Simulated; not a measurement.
# Phonons of BaTiO3 (P4mm) against volume, part 2 of 2

Wanted: Grüneisen parameters and pressure coefficients of the modes of BaTiO3 (P4mm).

DFT PBEsol, scalar-relativistic, plane waves, PAW; PAW set soft_1.

So far, highest optical mode at the zone centre (no LO-TO term) (cm⁻¹): step 4 (modes at rest) 519; step 6 (volume ratio 1.06) 593.

The database entry behind the starting cell differs from later determinations by our own check (c/a about 0.6 % short), so it need not match the best structure at ambient conditions.

### Step 8. Zone-centre modes of the member: 0.9 times the volume at rest

The zone-centre modes follow for 0.9 times the volume at rest, with the response to a field.

Input file input.yaml:

```yaml
crystal:
  lattice:
    - [3.8477727849, 0.0, 0.0]
    - [0.0, 3.8477727849, 0.0]
    - [0.0, 0.0, 3.8477652588]
  atoms:
    - { symbol: O, position: [0.5, 0.5, 0.008585446] }
    - { symbol: O, position: [0.5, 0.0, 0.5085917679] }
    - { symbol: O, position: [0.0, 0.5, 0.5085917679] }
    - { symbol: Ti, position: [0.5, 0.5, 0.5086229126] }
    - { symbol: Ba, position: [0.0, 0.0, 0.0086081056] }
kpoints:
  mp_grid: { grid: [8, 8, 8] }
hamiltonian:
  xc: pbesol
  pseudopotentials: { kind: paw, paw: { folder: soft_1 }, xc_functional: pbe }
scf:
  occupations: { method: fixed }
output:
  eigenvalues: true
phonons:
  method: dfpt
  dielectric: true
  rigid_motions: translations
```

The run is started by

```bash
dft run input.yaml --threads 4 --pin off --max-ram 16384MiB --backend cpu --events-out ev --progress --plain --runs-dir out
```

The job ended after 2.5 min (4 threads of Arm Neoverse V1, shared host; peak memory 1.8 GiB).

Numbers from this step:

| Quantity | Value |
| --- | --- |
| sum-rule residual before enforcement | 2.74e-4 eV/Å² |
| miss of the charge sum rule | 0.001584 e |
| estimated error of the dielectric tensor | 0.01914 |
| estimated error of the Born charges | 0.03123 e |
| highest optical mode at the zone centre (no LO-TO term) | 549.8 cm⁻¹ |
| lowest optical zone-centre mode | 160.5 cm⁻¹ |
| mean high-frequency dielectric constant | 6.625 |
| largest Born charge (third of the trace) | 7.282 e |
| mean static dielectric constant | 109.9 |
| top of the zone-centre spectrum with the field | 778.5 cm⁻¹ |

Without the LO-TO term. Patterns of degenerate modes are one choice out of their space. Modes at Γ, with each element's share of the kinetic energy:

| mode | frequency (cm⁻¹) | symmetry | O % | Ti % | Ba % |
| --- | --- | --- | --- | --- | --- |
| 1 | 0.0 | acoustic | 21 | 21 | 59 |
| 2 | 0.0 | acoustic | 21 | 21 | 59 |
| 3 | 0.0 | acoustic | 21 | 21 | 59 |
| 4 | 160.5 | T1u | 45 | 55 | 0 |
| 5 | 160.5 | T1u | 45 | 55 | 0 |
| 6 | 160.5 | T1u | 45 | 55 | 0 |
| 7 | 210.9 | T1u | 35 | 24 | 41 |
| 8 | 210.9 | T1u | 35 | 24 | 41 |
| 9 | 210.9 | T1u | 35 | 24 | 41 |
| 10 | 291.2 | T2u | 100 | 0 | 0 |
| 11 | 291.2 | T2u | 100 | 0 | 0 |
| 12 | 291.2 | T2u | 100 | 0 | 0 |
| 13 | 549.7 | T1u | 100 | 0 | 0 |
| 14 | 549.7 | T1u | 100 | 0 | 0 |
| 15 | 549.8 | T1u | 100 | 0 | 0 |

Displacements in mode 6 (160.5 cm⁻¹), the largest set to 1:
```
O1   0.00  0.00 -0.76
O2   0.00  0.00 -0.96
O3   0.00  0.00 -0.96
Ti4  0.00  0.00  1.00
Ba5  0.00  0.00 -0.04
```

Displacements in mode 15 (549.8 cm⁻¹), the largest set to 1:
```
O1   0.00  0.00  1.00
O2   0.00  0.00 -0.46
O3   0.00  0.00 -0.46
Ti4  0.00  0.00 -0.04
Ba5  0.00  0.00  0.00
```

Transverse modes. Infrared lines, with heights relative to the strongest:

| position (cm⁻¹) | lines merged | relative intensity |
| --- | --- | --- |
| 160 | 2 | 100 |
| 211 | 2 | 9.1 |
| 291 | 2 | 0.0 |
| 550 | 2 | 24 |

Without the LO-TO term the lowest optical mode is real, 160 cm⁻¹, and the highest lies at 549.8 cm⁻¹.

Between step 4 and this run (volume ratio 0.9) the value for the highest optical mode at the zone centre (no LO-TO term) moves from 519 cm⁻¹ to 550 cm⁻¹ (+6 %).

### Step 9. All members side by side

The members are set side by side, also those not shown above.

Each row is one cell with its response, relaxed at fixed volume as far as symmetry leaves anything free; energies are extrapolated to zero smearing, and E0 is that at rest; the axis is the Cartesian z axis of the cell; imaginary frequencies occur in the series; shape and atoms are relaxed in each cell where symmetry leaves them free. State of the crystal along the series:

| volume ratio | V (Å³/atom) | pressure (GPa) | E - E0 (meV/atom) | first cell vector (Å) | third cell vector (Å) | gap on mesh (eV) | ε∞ along the axis | ε∞ across the axis, mean | largest Born charge in size, a third of the trace (e) | top mode with the field, highest of q along x, y and z (cm⁻¹) |
| --- | --- | --- | --- | --- | --- | --- | --- | --- | --- | --- |
| 0.9 | 11.39 | 20.89 | 70.39 | 3.848 | 3.848 | 1.946 | 6.625 | 6.625 | 7.282 | 778.5 |
| 0.92 | 11.65 | 15.24 | 41.93 | 3.876 | 3.876 | 1.938 | 6.641 | 6.641 | 7.292 | 749.9 |
| 0.94 | 11.9 | 10.19 | 21.92 | 3.904 | 3.904 | 1.921 | 6.661 | 6.661 | 7.304 | 722.3 |
| 0.96 | 12.15 | 6.147 | 9.11 | 3.925 | 3.945 | 1.895 | 6.346 | 6.611 | 7.072 | 712.2 |
| 0.98 | 12.41 | 2.787 | 2.142 | 3.942 | 3.992 | 1.872 | 6.02 | 6.533 | 6.826 | 709.2 |
| 0.99 | 12.53 | 1.324 | 0.51 | 3.949 | 4.018 | 1.862 | 5.871 | 6.488 | 6.71 | 709.6 |
| 1 | 12.66 | -1.31e-4 | 0 | 3.956 | 4.045 | 1.853 | 5.729 | 6.442 | 6.599 | 711.5 |
| 1.02 | 12.91 | -2.257 | 1.858 | 3.965 | 4.106 | 1.837 | 5.478 | 6.339 | 6.389 | 718.2 |
| 1.04 | 13.17 | -4.026 | 6.878 | 3.97 | 4.176 | 1.828 | 5.262 | 6.229 | 6.198 | 728.8 |
| 1.06 | 13.42 | -5.334 | 14.32 | 3.97 | 4.257 | 1.824 | 5.08 | 6.111 | 6.022 | 742 |

Without the LO-TO term; each mode is tracked from rest by its pattern, and modes that stay within 0.3 cm⁻¹ of each other stand once; imaginary frequencies occur in the series; shape and atoms are relaxed in each cell where symmetry leaves them free. Optical modes along the series:

| V (Å³/atom) | mode 1 E (cm⁻¹) | mode 6 A1 (cm⁻¹) | mode 7 E (cm⁻¹) | mode 9 B1 (cm⁻¹) | mode 10 E (cm⁻¹) | mode 12 A1 (cm⁻¹) | mode 13 E (cm⁻¹) | mode 15 A1 (cm⁻¹) |
| --- | --- | --- | --- | --- | --- | --- | --- | --- |
| 11.39 | 160.5 | 210.9 | 210.9 | 291.2 | 291.2 | 160.5 | 549.7 | 549.8 |
| 11.65 | 120.4 | 201.5 | 201.5 | 289 | 289 | 120.4 | 526.2 | 526.2 |
| 11.9 | 37.3 | 192.7 | 192.7 | 286.6 | 286.6 | 37.34 | 505.6 | 505.6 |
| 12.15 | -69.41 | 176.5 | 184.8 | 288.1 | 287.1 | 191.4 | 490.7 | 503.3 |
| 12.41 | -96.53 | 172.9 | 177.4 | 286.8 | 287.2 | 262.2 | 478.3 | 507.9 |
| 12.53 | -105.5 | 168.2 | 173.8 | 285.2 | 287 | 289.4 | 472.8 | 512.6 |
| 12.66 | -112 | 163.5 | 170.3 | 283.1 | 286.8 | 311.9 | 467.8 | 519.3 |
| 12.91 | -118.9 | 153.8 | 163.6 | 277.5 | 286.2 | 344.9 | 458.9 | 538.4 |
| 13.17 | -118.2 | 144.2 | 157.4 | 270.4 | 285.7 | 365.5 | 451.6 | 564 |
| 13.42 | -109.5 | 135 | 151.9 | 262.1 | 285.4 | 378.1 | 445.9 | 593.1 |

From cubic fits (parabolas where under five rows exist) of ln ω and P against ln V through the rows within about 4 % of rest: γ = −d ln ω / d ln V and dω/dP = γ ω / B. Slopes at rest:

| mode | fitted frequency at rest (cm⁻¹) | Grüneisen parameter γ | dω/dP (cm⁻¹/GPa) |
| --- | --- | --- | --- |
| mode 6 A1 | 163.8 | 3.01 | 3.93 |
| mode 7 E | 170.3 | 2.03 | 2.76 |
| mode 9 B1 | 283.1 | 0.83 | 1.88 |
| mode 10 E | 286.8 | 0.09 | 0.2 |
| mode 12 A1 | 312.5 | -6.47 | -16.08 |
| mode 13 E | 467.8 | 1.03 | 3.84 |
| mode 15 A1 | 519.4 | -1.46 | -6.05 |

### Step 10. Outcome

| Item | Value |
| --- | --- |
| members | 10 |
| highest optical mode at the zone centre (no LO-TO term), at rest | 519.3 cm⁻¹ |
| bulk modulus at rest | 126 GPa |
| mode 10 E, γ | 0.09 |
| mode 12 A1, γ | -6.47 |
| mode 13 E, γ | 1.03 |
| mode 15 A1, γ | -1.46 |

**Reading.** The series spans -5.3 to 20.9 GPa, and the slope at rest gives a bulk modulus of 126 GPa. Among the modes in the table of slopes γ runs from -6.47 (mode 12 A1) to 3.01 (mode 6 A1). A negative γ means that the mode softens under pressure. ε∞ along z is 5.73 at rest, with d ln ε∞ / d ln V = -2.37. The relaxed members do not all share one space group (P4mm and Pm-3m, within 0.01 Å). A mode is imaginary at volume ratio 0.96, 0.98, 0.99, 1, 1.02, 1.04 and 1.06, where this structure is not a minimum. The patterns mix along the series (least overlap between neighbouring members 0.50), so columns can swap where modes come close. One k mesh and one cutoff serve the ground states and modes of all volumes; the field response picks its own mesh. These are harmonic frequencies at zero temperature: anharmonic shifts, linewidths and thermal expansion are left out. Spin-orbit coupling is left out, which can matter for the heavy elements here. The PAW files were made for PBE; the program adapts parts of them to the functional of the run, but their partial waves stay those of PBE, an approximation that was not tested in this session. Only the zone centre was solved, so an instability at another wavevector cannot show here.

[Logs are printed without paths, hosts, clocks, repeated set-up lines and the standing remarks that a program may print on its own settings, such as how far it seeks lower states.]

[Hosts, paths, dates, database ids (printed as entryN), source tags and the programs' standing remarks are cut or masked in the printed files.]
